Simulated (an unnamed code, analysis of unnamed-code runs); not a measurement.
# Spin states of V_Al in AlAs (F-43m)

Aim: which arrangement of moments on the neighbours of V_Al in AlAs (F-43m) lies lowest at charge 0? Model: a cell of 54 host atoms with 1 Al taken out, one relaxed structure.

Program: the unnamed code. Level of theory: plane-wave PAW DFT, PBE; single point of a defect supercell from a chosen pattern of moments, total moment held; PAW set soft_1. Results are calculated unless marked as measured.

**1. Starting point**

The cell holds 53 atoms: 26 Al and 27 As. Its edges and angles: a = 12.150 Å, b = 12.150 Å, c = 12.150 Å, α = 60.0°, β = 60.0°, γ = 60.0°. It derives from AlAs (space group F-43m). Nearest the centre at fractional (0.333, 0.667, 0.667): As34 at 2.61 Å, As18 at 2.61 Å, As35 at 2.61 Å, As30 at 2.63 Å, Al21 at 4.04 Å, Al5 at 4.04 Å, Al23 at 4.04 Å, Al50 at 4.05 Å.

The cell's shortest repeat is 12.2 Å.

**2. The first start**

Dangling bonds can carry their moments parallel or opposed, and an SCF tends to stay where it starts, so several patterns are tried without symmetry.

Starting moments of +1, −1 or 0 μB sit on As34, As18, As35 and As30; their sum is held.

File signs.q0_M3.pbe.0/input.yaml:

```yaml
crystal:
  lattice:
    - [0.0, 8.59147359, 8.59147359]
    - [8.59147359, 0.0, 8.59147359]
    - [8.59147359, 8.59147359, 0.0]
  atoms:
    - { symbol: Al, position: [0.00043288672, -0.00149463779, 0.00041430945] }
    - { symbol: As, position: [0.08326333986, 0.08212176699, 0.08412468499] }
    - { symbol: Al, position: [0.00037694002, -0.00158991581, 0.33425159953] }
    - { symbol: As, position: [0.08341357981, 0.08226895888, 0.4173465565] }
    - { symbol: Al, position: [0.00064670485, -0.00080791161, 0.66684161821] }
    - { symbol: As, position: [0.0834889292, 0.08221038086, 0.7504642205] }
    - { symbol: Al, position: [0.00033209145, 0.33226183981, 0.0004950921] }
    - { symbol: As, position: [0.08340481398, 0.41541103789, 0.08422259429] }
    - { symbol: Al, position: [0.0001992012, 0.33205809557, 0.33397339695] }
    - { symbol: As, position: [0.08350683129, 0.41534910728, 0.41729552693] }
    - { symbol: Al, position: [0.00023179622, 0.33199321054, 0.66726834531] }
    - { symbol: As, position: [0.08342188958, 0.41527511946, 0.75052989624] }
    - { symbol: Al, position: [0.00065318774, 0.66489063155, 0.00120323646] }
    - { symbol: As, position: [0.08350369965, 0.74855900926, 0.0841458339] }
    - { symbol: Al, position: [0.00021696947, 0.66531959257, 0.33393539505] }
    - { symbol: As, position: [0.08349194956, 0.74845977606, 0.41728478726] }
    - { symbol: Al, position: [0.00071094559, 0.66475806752, 0.66674151764] }
    - { symbol: As, position: [0.0704686514, 0.75300870302, 0.75495375829], spin: 1.0 }
    - { symbol: Al, position: [0.33290925559, -0.00109089033, 0.00105402588] }
    - { symbol: As, position: [0.41709541927, 0.08180607122, 0.0838722082] }
    - { symbol: Al, position: [0.33288442427, -0.0006870192, 0.33454494428] }
    - { symbol: As, position: [0.41664408663, 0.08225691981, 0.41730768527] }
    - { symbol: Al, position: [0.33294822479, -0.00048204522, 0.66677439759] }
    - { symbol: As, position: [0.41711847931, 0.0817224984, 0.75106027615] }
    - { symbol: Al, position: [0.33283738524, 0.33248566763, 0.00148181205] }
    - { symbol: As, position: [0.41666487654, 0.41541302836, 0.08419230984] }
    - { symbol: Al, position: [0.33343815159, 0.33207058522, 0.33398613369] }
    - { symbol: As, position: [0.41664574244, 0.41527932578, 0.41732117705] }
    - { symbol: Al, position: [0.33287414672, 0.33238493508, 0.6667542179] }
    - { symbol: As, position: [0.42148919141, 0.40120307693, 0.75537956817], spin: 0.0 }
    - { symbol: Al, position: [0.33297531431, 0.66484323848, 0.00141020736] }
    - { symbol: As, position: [0.41710855332, 0.7489494785, 0.08384973015] }
    - { symbol: Al, position: [0.33295449125, 0.66472091809, 0.33455147963] }
    - { symbol: As, position: [0.42123205518, 0.75314328308, 0.40397703363], spin: -1.0 }
    - { symbol: As, position: [0.42163580813, 0.75333555359, 0.75524672557], spin: 1.0 }
    - { symbol: Al, position: [0.66708172689, -0.00108310511, 0.00086721551] }
    - { symbol: As, position: [0.75027909423, 0.08218402966, 0.08407867708] }
    - { symbol: Al, position: [0.6665979396, -0.00151692325, 0.33424432864] }
    - { symbol: As, position: [0.75025894834, 0.0820535329, 0.41714444599] }
    - { symbol: Al, position: [0.66712158838, -0.00113967119, 0.66677375476] }
    - { symbol: As, position: [0.74996118766, 0.08178355044, 0.75094778205] }
    - { symbol: Al, position: [0.66661543073, 0.33228778733, 0.00040873876] }
    - { symbol: As, position: [0.75022442169, 0.41508226921, 0.08415084727] }
    - { symbol: Al, position: [0.66660366559, 0.33219533441, 0.33426232417] }
    - { symbol: As, position: [0.7503893632, 0.41533890441, 0.41730389099] }
    - { symbol: Al, position: [0.66755690392, 0.33246432793, 0.6667840986] }
    - { symbol: As, position: [0.75042162525, 0.41534603177, 0.75045502416] }
    - { symbol: Al, position: [0.66709013585, 0.66472313284, 0.00101467584] }
    - { symbol: As, position: [0.74993336297, 0.74898627018, 0.08378274819] }
    - { symbol: Al, position: [0.6674471954, 0.66481007556, 0.33451731606] }
    - { symbol: As, position: [0.75042509281, 0.74851694819, 0.41726483965] }
    - { symbol: Al, position: [0.6677660038, 0.66479028405, 0.66668991699] }
    - { symbol: As, position: [0.75001357147, 0.74891543365, 0.75104006304] }
  host:
    repeats: [3, 3, 3]
    atoms:
      - { symbol: Al, position: [0.0, 0.0, 0.0] }
      - { symbol: As, position: [0.25, 0.25, 0.25] }
  symmetry: { detect: false }
basis:
  ecutwfc: 420
  xc_grid: 2
hamiltonian:
  xc: pbe
  pseudopotentials: { kind: paw, paw: { folder: soft_1 } }
kpoints:
  mp_grid: { grid: [1, 1, 1] }
magnetization:
  spin_polarized: true
  initial_magnetization: 1
  spin_locking: { lock_magnetization: hard }
scf:
  occupations: { method: fermi_dirac, width: 0.01 }
  max_iter: 100
  lower_state_search: "off"
output:
  forces: true
```

Launch:

```
dft run input.yaml --threads 4 --pin off --max-ram 7536MiB --backend cpu --events-out ev --progress --plain --runs-dir out
```

Numbers of over 12 decimals in the logs are rounded to 6 here.

The program printed:

```text
[... repeated set-up lines and file paths are left out, and long positions are rounded to six places ...]
Engine: dft, aarch64-unknown-linux-gnu
Pseudopotentials: kind: paw
Pseudopotential: Al, paw, valence charge 3, recommended cutoff 420 eV (normal), soft_1/Al.paw
Pseudopotential: As, paw, valence charge 15, recommended cutoff 420 eV (normal), soft_1/As.paw
Functional definition: PBE
  parameter kappa = 0.804
  parameter beta = 0.066725
  exchange = pbe_x(kappa = kappa, mu = beta*pi^2/3)
  correlation = pbe_c(beta = beta)
Crystal: 53 atoms, lattice volume = 1268.332 Å³
Basis set: ecut = 420 eV, 24933 PW (Γ), exchange–correlation on 180×180×180 points (8 copies of the dense FFT grid, shifted against one another)
Bands: 295, of which v1, the nominal top of the filled ones, is band 242 counted from 1 (241 counted from 0)
Symmetry: 1 space group operations
k-points: 1
Non-local potential: Al, projectors of the file, l = 0: 2, l = 1: 2, l = 2: 1
Non-local potential: As, projectors of the file, l = 0: 2, l = 1: 2, l = 2: 3, l = 3: 1
PAW form: soft (Blöchl's): semilocal exchange-correlation on the pseudo side does not see the compensation charge
PAW one-centre angular grid: Al, 110 points (default); XC on 64 Gauss nodes
PAW one-centre angular grid: As, 590 points (default); XC on 64 Gauss nodes
Initial density: superposition of atomic densities (chi_scale 0.1, normalization cell)
Starting moments: Σ|m| = 3 μB on 3 of 53 sites
Initial wavefunctions: pseudopotential atomic-orbital guess
Functional: x = pbe(κ = 0.804, μ = 0.219515), c = pbe(β = 0.066725)
SCF iter   1: F=—  HF=-145108.979520 eV  |F-HF|=—  |Δ(HF+E_count)|=         —  Δρ=2.88e-2 (↑2.88e-2 ↓2.86e-2)  dr2=2.77e1  dr2_m=5.00e0  M=1.000 μB ∫|m|=2.271 μB  β_m=0.30  ethr=3.10e-3  ⟨swp⟩=5.0  Hψ=2061  notcnv=0  defer=75
preconditioner: auto → Resta (q_TF=auto, 2.323 Å⁻¹)  ε∞=4.5  [insulator: Δε(μ)=0.103 eV  Ē_g=8.157 eV  σ=0.010 eV  W_gap=0.99  n_scr=282 (ndim 8)  ℏωp=15.2 eV  f_vac=0.002  D(μ)=2.23/eV (n_scr^D=0)  ε∞_Penn≈4.5]
spin=Collinear: Resta preconditioning applied to the charge; magnetization (m = ρ↑ − ρ↓) channel mixes plain (no charge-response kernel on spin).
SCF iter   2: F=—  HF=-145106.010398 eV  |F-HF|=—  |Δ(HF+E_count)|=    2.97e0  Δρ=2.09e-2 (↑2.09e-2 ↓2.07e-2)  dr2=1.47e1  dr2_m=2.48e0  M=1.000 μB ∫|m|=2.363 μB  β_m=0.30  ethr=3.10e-3  ⟨swp⟩=2.0  Hψ=692  notcnv=0  defer=90
SCF iter   3: F=—  HF=-145102.737069 eV  |F-HF|=—  |Δ(HF+E_count)|=    3.27e0  Δρ=1.09e-2 (↑1.09e-2 ↓1.09e-2)  dr2=6.38e-1  dr2_m=1.23e0  M=1.000 μB ∫|m|=2.404 μB  β_m=0.30  ethr=3.05e-3  ⟨swp⟩=4.0  Hψ=744  notcnv=0  defer=90
SCF iter   4: F=—  HF=-145102.846341 eV  |F-HF|=—  |Δ(HF+E_count)|=   1.09e-1  Δρ=7.54e-3 (↑7.45e-3 ↓7.54e-3)  dr2=2.04e-1  dr2_m=6.10e-1  M=1.000 μB ∫|m|=2.450 μB  β_m=0.30  ethr=1.32e-4  ⟨swp⟩=2.0  Hψ=1105  notcnv=0  defer=90
SCF iter   5: F=—  HF=-145102.996537 eV  |F-HF|=—  |Δ(HF+E_count)|=   1.50e-1  Δρ=5.20e-3 (↑5.16e-3 ↓5.20e-3)  dr2=3.48e-2  dr2_m=3.04e-1  M=1.000 μB ∫|m|=2.511 μB  β_m=0.30  ethr=4.22e-5  ⟨swp⟩=4.0  Hψ=993  notcnv=0  defer=90
SCF iter   6: F=—  HF=-145103.041724 eV  |F-HF|=—  |Δ(HF+E_count)|=   4.52e-2  Δρ=3.65e-3 (↑3.65e-3 ↓3.65e-3)  dr2=1.26e-2  dr2_m=1.52e-1  M=1.000 μB ∫|m|=2.548 μB  β_m=0.30  ethr=7.20e-6  ⟨swp⟩=2.0  Hψ=1000  notcnv=0  defer=90
SCF iter   7: F=—  HF=-145103.072258 eV  |F-HF|=—  |Δ(HF+E_count)|=   3.05e-2  Δρ=2.58e-3 (↑2.58e-3 ↓2.56e-3)  dr2=1.81e-3  dr2_m=7.60e-2  M=1.000 μB ∫|m|=2.574 μB  β_m=0.30  ethr=2.61e-6  ⟨swp⟩=3.0  Hψ=1015  notcnv=0  defer=90
Mixer restart at iter 7: flushing history
spin-set hold released at iteration 7 (site moments contracting): the magnetisation degrees of freedom join the quasi-Newton model from the next iteration; the mixer history was flushed
SCF iter   8: F=—  HF=-145103.079513 eV  |F-HF|=—  |Δ(HF+E_count)|=   7.25e-3  Δρ=1.83e-3 (↑1.83e-3 ↓1.82e-3)  dr2=1.28e-3  dr2_m=3.83e-2  M=1.000 μB ∫|m|=2.598 μB  β_m=0.65  ethr=3.74e-7  ⟨swp⟩=2.5  Hψ=999  notcnv=0  defer=90
SCF iter   9: F=—  HF=-145103.092827 eV  |F-HF|=—  |Δ(HF+E_count)|=   1.33e-2  Δρ=1.72e-4 (↑1.57e-4 ↓1.72e-4)  dr2=3.46e-4  dr2_m=2.78e-4  M=1.000 μB ∫|m|=2.664 μB  β_m=0.61  ethr=2.65e-7  ⟨swp⟩=3.0  Hψ=1165  notcnv=0  defer=90
SCF iter  10: F=—  HF=-145103.093208 eV  |F-HF|=—  |Δ(HF+E_count)|=   3.81e-4  Δρ=1.14e-4 (↑1.13e-4 ↓1.14e-4)  dr2=1.49e-4  dr2_m=1.36e-4  M=1.000 μB ∫|m|=2.672 μB  β_m=0.81  ethr=7.17e-8  ⟨swp⟩=3.0  Hψ=984  notcnv=0  defer=90
SCF iter  11: F=—  HF=-145103.093773 eV  |F-HF|=—  |Δ(HF+E_count)|=   5.65e-4  Δρ=5.72e-5 (↑3.57e-5 ↓5.72e-5)  dr2=6.34e-5  dr2_m=2.30e-5  M=1.000 μB ∫|m|=2.680 μB  β_m=0.90  ethr=3.08e-8  ⟨swp⟩=3.0  Hψ=1112  notcnv=0  defer=90
SCF iter  12: F=—  HF=-145103.094188 eV  |F-HF|=—  |Δ(HF+E_count)|=   4.16e-4  Δρ=2.39e-5 (↑2.39e-5 ↓1.08e-5)  dr2=3.47e-5  dr2_m=1.57e-6  M=1.000 μB ∫|m|=2.681 μB  β_m=0.78  ethr=1.31e-8  ⟨swp⟩=3.0  Hψ=1135  notcnv=0  defer=90
SCF iter  13: F=—  HF=-145103.094188 eV  |F-HF|=—  |Δ(HF+E_count)|=   1.22e-7  Δρ=1.11e-5 (↑8.16e-6 ↓1.11e-5)  dr2=3.72e-6  dr2_m=8.75e-7  M=1.000 μB ∫|m|=2.681 μB  β_m=0.89  ethr=7.18e-9  ⟨swp⟩=2.0  Hψ=983  notcnv=0  defer=90
SCF iter  14: F=—  HF=-145103.094192 eV  |F-HF|=—  |Δ(HF+E_count)|=   3.70e-6  Δρ=2.89e-6 (↑2.81e-6 ↓2.89e-6)  dr2=2.91e-7  dr2_m=6.68e-8  M=1.000 μB ∫|m|=2.681 μB  β_m=0.78  ethr=7.71e-10  ⟨swp⟩=3.0  Hψ=1044  notcnv=0  defer=90
iter 15 did not close the SCF: its close was put off for a magnetic moment that had not settled (scf_convergence_deferred on its scf_iter line)
SCF iter  15: F=-145103.094192 eV  HF=-145103.094192 eV  |F-HF|=1.62e-8  |Δ(HF+E_count)|=   1.84e-7  Δρ=1.09e-6 (↑1.04e-6 ↓1.09e-6)  dr2=4.97e-8  dr2_m=7.82e-9  M=1.000 μB ∫|m|=2.681 μB  β_m=0.83  ethr=2.07e-11  ⟨swp⟩=5.0  Hψ=2050  notcnv=0
SCF iter  16: F=-145103.094192 eV  HF=-145103.094192 eV  |F-HF|=5.03e-9  |Δ(HF+E_count)|=   4.69e-8  Δρ=3.28e-7 (↑3.19e-7 ↓3.28e-7)  dr2=9.39e-9  dr2_m=3.50e-10  M=1.000 μB ∫|m|=2.681 μB  ethr=1.03e-11  ⟨swp⟩=1.0  Hψ=1642  notcnv=0
SCF 1 converged in 16 iterations: F = -145103.094192 eV  dr2 = 9.39e-9
[...]
SCF converged after 16 iterations
Stability checked in part: among states of this total moment the steps that led to this state did not find it unstable. No probe was made; neither looks for a lower state of another moment (fixed_total_moment; see scf.lower_state_search)
Magnetization: 1.0000 μB (242.0000 up, 241.0000 down)
Absolute magnetization: 2.6858 μB (∫|ρ↑−ρ↓|, with the PAW one-centre terms)
Spin contamination: 1.0073 ħ² per cell (⟨S²⟩ above its minimum at these occupations)
Per-site moments (μB) at R_I (Å): [(0.000194471, 1.022842), (0.000760667, 1.021611), (-6.862668599147787e-5, 1.022859), [... 50 left out ...]
Free energy (F): -145103.094192 eV
Harris-Foulkes:  -145103.094192 eV  (|F-HF|=5.03e-9)
Internal energy: -145103.094192 eV  (E = F + TS)
E sigma→0 (E₀):  -145103.094192 eV
Fermi energy:    6.119794 (↑ 6.103174, ↓ 6.158673) eV
--- Per-component energies (eV) ---
  E_band       = -7490.836166
  E_kinetic    = 3246.480870
  E_local      = -65348.848814  (includes V_loc(G=0)·N_el)
  E_nonlocal   = -10362.368794
  E_hartree    = 35426.622555
  E_xc         = -2879.064056
  E_vxc        = -2747.395632  (∫ρ·V_xc dr)
  E_paw        = -66573.086887  (= ΣΔE_a)
  E_vpaw       = -3131.952698  (= ΣTr[D̂ρ^β])
  E_aug_tail   = -0.000168  (compensation charges beyond the density's cutoff)
  E_ewald      = -38612.828899
  E_smearing   = -0.000000  (= −TS)
  E_closure    = -0.000000  (closes the sum)
  Σ components = -145103.094192   (vs F -145103.094192, Δ=0.00e0)
--- Forces (eV/Å), atoms counted from 1 ---
  atom   1  Al    -0.00432756    -0.00066669     0.00159851
  atom   2  As     0.00054096    -0.00077747    -0.00193511
  [... 2 atoms left out ...]
  atom   5  Al    -0.01420247     0.02759429    -0.01501911
  [... 12 atoms left out ...]
  atom  18  As    -0.01341267     0.01347979     0.01217085
  [... 2 atoms left out ...]
  atom  21  Al     0.03925705    -0.01356442     0.01278165
  [... 1 atom left out ...]
  atom  23  Al    -0.01715185     0.02194116    -0.03218307
  [... 6 atoms left out ...]
  atom  30  As     0.01824143    -0.01681437     0.01950923
  [... 2 atoms left out ...]
  atom  33  Al    -0.01376362    -0.01755923    -0.03708825
  atom  34  As    -0.03902547    -0.03438332     0.04237666
  atom  35  As    -0.01255424    -0.01814630    -0.01333783
  [... 14 atoms left out ...]
  atom  50  Al    -0.01541298     0.03447598     0.01214852
  [... 1 atom left out ...]
  atom  52  Al     0.02313498    -0.01284797    -0.03079196
  [... 1 atom left out ...]
  max |Σ_I F_I| component: 1.07e-5 eV/Å
```

Elapsed: 30 s, on 4 threads of Arm Neoverse V2, shared host; peak memory 2.4 GiB; 2 min of CPU time.

The column dr2 measures how far the density is from self-consistency, as an energy; F and HF (Harris–Foulkes) agree once it is small.

**3. All starts**

The runs differ in the starting moments and the total held.

```csv
functional,start,total (μB),E = F + TS over the lowest (eV),As34,As18,As35,As30,∫|m| (μB)
PBE,-1 1 1 0,1,0.110,-0.24,0.19,0.20,0.20,2.69
PBE,1 -1 0 1,1,0.110,0.20,-0.24,0.20,0.20,2.68
PBE,0 1 0 0,1,0.110,-0.24,0.19,0.20,0.20,2.69
PBE,1 0 1 1,3,0.000,0.26,0.26,0.26,0.26,3.15
PBE,1 1 0 1,3,0.000,0.26,0.26,0.26,0.26,3.15
PBE,0 0 1 0,1,0.109,0.20,0.20,0.20,-0.24,2.69
```

**4. Summary of results**

| Quantity | Value |
| --- | --- |
| lowest total moment (PBE) | 3 μB |
| next total moment (PBE) | 1 μB, 0.109 eV higher |

Under PBE the 6 starts end in 2 distinct energies; a total of 3 μB lies lowest, 0.109 eV under 1 μB. In the lowest state the spheres of these neighbours hold 1.04 of the 3 μB, so most of the spin lies outside them or farther off. All runs stand on the structure relaxed at a total moment of 3 μB, which favours that state; relaxing each could change the order of states within some tenths of an eV. Limits: sampling at the zone centre alone can move energies of charged and open-shell states by tenths of an eV or more in cells of this size; PBE makes the gap too small and tends to spread out bound carriers.

[Logs are printed without paths, hosts, clocks, repeated set-up lines and the standing remarks that a program may print on its own settings, such as how far it seeks lower states.]

[Hosts, paths, dates, database ids (printed as entryN), source tags and the programs' standing remarks are cut or masked in the printed files.]

[For some hosts the program warned that the k-mesh of the response run may be too coarse for force constants and the static dielectric constant; such warnings are not shown here.]
